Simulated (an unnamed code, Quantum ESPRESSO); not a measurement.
# Tellurium (P3_121): zone-centre phonons, part 3 of 3

Wanted: the vibrations of Tellurium (P3_121) at Γ, by two programs.

Quantum ESPRESSO 7.5; DFT LDA, scalar-relativistic, plane waves, GBRV ultrasoft pseudopotentials.

So far, highest optical zone-centre mode (no LO-TO term) (cm⁻¹): step 6 (zone-centre analysis) 125; step 8 (the same in the unnamed code, LDA PseudoDojo norm-conserving) 122.

The database entry behind the starting cell differs from later determinations by our own check (inner coordinate of an old entry), so it need not match the best structure at ambient conditions.

## Step 9: The two compared: QE GBRV and the unnamed code, PseudoDojo (continued)

Frequencies side by side, by row:

```
q (reciprocal lattice)  mode  QE GBRV (cm⁻¹)  unnamed, PseudoDojo (cm⁻¹)
                 0 0 0     1               0                          0
                 0 0 0     2               0                          0
                 0 0 0     3               0                          0
                 0 0 0     4           78.96                      75.91
                 0 0 0     5           78.96                      75.91
                 0 0 0     6           89.53                      86.99
                 0 0 0     7           93.96                      88.47
                 0 0 0     8           125.1                      121.7
                 0 0 0     9           125.1                      121.7
```

At the zone centre the largest difference (acoustic modes at Γ apart) is 4 % of the highest mode.

## Step 10: The same in the unnamed code

The same cell goes through another code, with its own cutoff. It uses its own PAW datasets, so the potentials differ. Its k mesh is centred on Γ.

This step: DFT LDA, scalar-relativistic, plane waves, PAW (unnamed code).

Input file input.yaml:

```yaml
crystal:
  lattice:
    - [4.2630672776, 0.0, 0.0]
    - [-2.1315336377, 3.6919245611, 0.0]
    - [0.0, 0.0, 5.9174602988]
  atoms:
    - { symbol: Te, position: [0.292336488, 0.0, 0.3333333333] }
    - { symbol: Te, position: [0.0, 0.292336488, 0.6666666667] }
    - { symbol: Te, position: [0.707663512, 0.707663512, 0.0] }
kpoints:
  mp_grid: { grid: [10, 10, 6] }
hamiltonian:
  xc: lda
scf:
  occupations: { method: gaussian, width: 0.02721 }
output:
  eigenvalues: true
phonons:
  method: dfpt
```

The run is started by

```
> dft run input.yaml --threads 8 --pin off --max-ram 16384MiB --backend cpu --events-out ev --progress --plain --runs-dir out
```

Numbers of over 12 decimals in the logs are rounded to 6 here.

The log of the run:

```text
[...]
Crystal: 3 atoms, lattice volume = 93.134 Å³
Basis set: ecut = 420 eV, 1813 PW (Γ), exchange–correlation on 60×60×96 points (8 copies of the dense FFT grid, shifted against one another)
Bands: 29, of which v1, the nominal top of the filled ones, is band 24 counted from 1 (23 counted from 0)
Symmetry: 6 space group operations
k-points: 172 of 600 (irreducible under 2 space group operations, time reversal used)
[...]
SCF iter   1: F=—  HF=-20481.598502 eV  |F-HF|=—  |Δ(HF+E_count)|=         —  Δρ=4.77e-3  dr2=9.17e-3  ethr=1.77e-3  ⟨swp⟩=7.7  Hψ=23368  notcnv=0
[...]
SCF iter   9: F=-20481.591074 eV  HF=-20481.591074 eV  |F-HF|=0.00e0  |Δ(HF+E_count)|=  3.64e-12  Δρ=2.05e-8  dr2=4.55e-13  ethr=1.00e-12  ⟨swp⟩=10.1  Hψ=24391  notcnv=0
SCF 1 converged in 9 iterations: F = -20481.591074 eV  dr2 = 4.55e-13
[...]
SCF converged after 9 iterations
Free energy (F): -20481.591074 eV
[...]
Internal energy: -20481.591074 eV  (E = F + TS)
E sigma→0 (E₀):  -20481.591074 eV
Fermi energy:    9.909985 eV
[...]
--- Band table (eV; the first three rows and the last of 172) ---
  k-point 0: bands = [... 20 lower, 7.3306, 8.0234, 8.0234, 8.5637, 10.9141, 10.9141, 11.5793, 14.7468, ... 1 higher]
  k-point 1: bands = [... 20 lower, 7.3975, 8.1604, 8.3793, 8.6374, 10.6550, 10.6973, 11.2789, 14.0874, ... 1 higher]
  k-point 2: bands = [... 20 lower, 7.2924, 8.4769, 8.8500, 8.8879, 10.1810, 10.2528, 10.6454, 13.6489, ... 1 higher]
  k-point 171: bands = [... 20 lower, 5.9652, 6.3519, 7.2681, 8.7978, 11.0671, 12.3027, 13.2614, 13.8607, ... 1 higher]
[...]
ASR residual: 5.091e-5 → 0.000e0 eV/Å²; symmetrization residual: 2.109e-5 eV/Å²
  ASR residual per site (eV/Å²): 5.09e-5 5.09e-5 5.09e-5
  Γ frequencies (cm⁻¹): 0.00 0.00 0.00 76.26 76.26 87.54 88.34 121.43 121.43
[...]
```

Wall time 23 s (8 threads of AMD EPYC 7R43, shared host); peak memory 1.7 GiB.

Numbers from this step:

```
gap on the k-mesh                                : 0.1927 eV
sum-rule residual before enforcement             : 5.09e-5 eV/Å²
highest optical zone-centre mode (no LO-TO term) : 121.4 cm⁻¹
lowest optical zone-centre mode                  : 76.26 cm⁻¹
```

## Step 11: Side by side: QE GBRV and the unnamed code, PAW

Numbers from this step:

```
root-mean-square difference : 3.6 cm⁻¹
largest difference          : 5.62 cm⁻¹
```

Frequencies side by side, by row:

```
q (reciprocal lattice)  mode  QE GBRV (cm⁻¹)  unnamed, PAW (cm⁻¹)
                 0 0 0     1               0                   0
                 0 0 0     2               0                   0
                 0 0 0     3               0                   0
                 0 0 0     4           78.96               76.26
                 0 0 0     5           78.96               76.26
                 0 0 0     6           89.53               87.54
                 0 0 0     7           93.96               88.34
                 0 0 0     8           125.1               121.4
                 0 0 0     9           125.1               121.4
```

At the zone centre the largest difference (acoustic modes at Γ apart) is 4 % of the highest mode.

## Step 12: What came out

| Quantity | Value |
| --- | --- |
| space group after relaxation | P3_121 |
| volume per atom | 31.0 Å³ |
| gap on the k-mesh | 0.174 eV |
| highest optical zone-centre mode (no LO-TO term) | 125.1 cm⁻¹ |
| lowest optical zone-centre mode | 79.0 cm⁻¹ |
| imaginary optical modes at the zone centre (no q mesh in this session) | none |
| largest difference from the unnamed code, PseudoDojo | 5.49 cm⁻¹ |

What this shows: At the LDA level the optical modes of Tellurium (P3_121) at the zone centre run from 79 to 125 cm⁻¹. Of the 6 optical modes, 4 are both infrared and Raman active, 1 is infrared active alone and 1 is Raman active alone. QE GBRV and the unnamed code, PseudoDojo differ by 3.6 cm⁻¹ in the root mean square and by 5.5 cm⁻¹ at most, 4.4 % of the highest mode compared (acoustic modes at Γ left out); the two use different potentials, and the cell was not relaxed for the second set. QE GBRV and the unnamed code, PAW differ by 3.6 cm⁻¹ in the root mean square and by 5.6 cm⁻¹ at most, 4.5 % of the highest mode compared (acoustic modes at Γ left out); the two use different potentials, and the cell was not relaxed for the second set. These are harmonic frequencies at zero temperature: anharmonic shifts and linewidths and thermal expansion are left out. Spin-orbit coupling is left out, which can matter for the heavy elements here. The LDA runs differ in the fit of the correlation energy, Perdew-Zunger in some and Perdew-Wang in others.

Calculation against experiment:

| quantity | measured | LDA GBRV ultrasoft, Quantum ESPRESSO |
| --- | --- | --- |
| Raman mode, A1 mode (cm⁻¹) | 120 | 94 (-21.7 %) |

Measured values from pmc:8269865 (2021).

Verdict: The Raman mode is off by -21.7 %: a clear miss. The grades are ours: good and fair within 3 and 7 % for the Raman mode. 2 further measured lines are left out: they lack a usable label, or no computed mode of their label or degeneracy could be paired (by label, or within 15 % without labels). Zero-point motion and thermal expansion (measured at up to 300 K) are not in the computed Raman mode.

[Host names and launcher messages were left out of these logs when they were recorded.]

[Logs are printed without paths, hosts, clocks, repeated set-up lines and the standing remarks that a program may print on its own settings, such as how far it seeks lower states.]

[Hosts, paths, dates, database ids (printed as entryN), source tags and the programs' standing remarks are cut or masked in the printed files.]
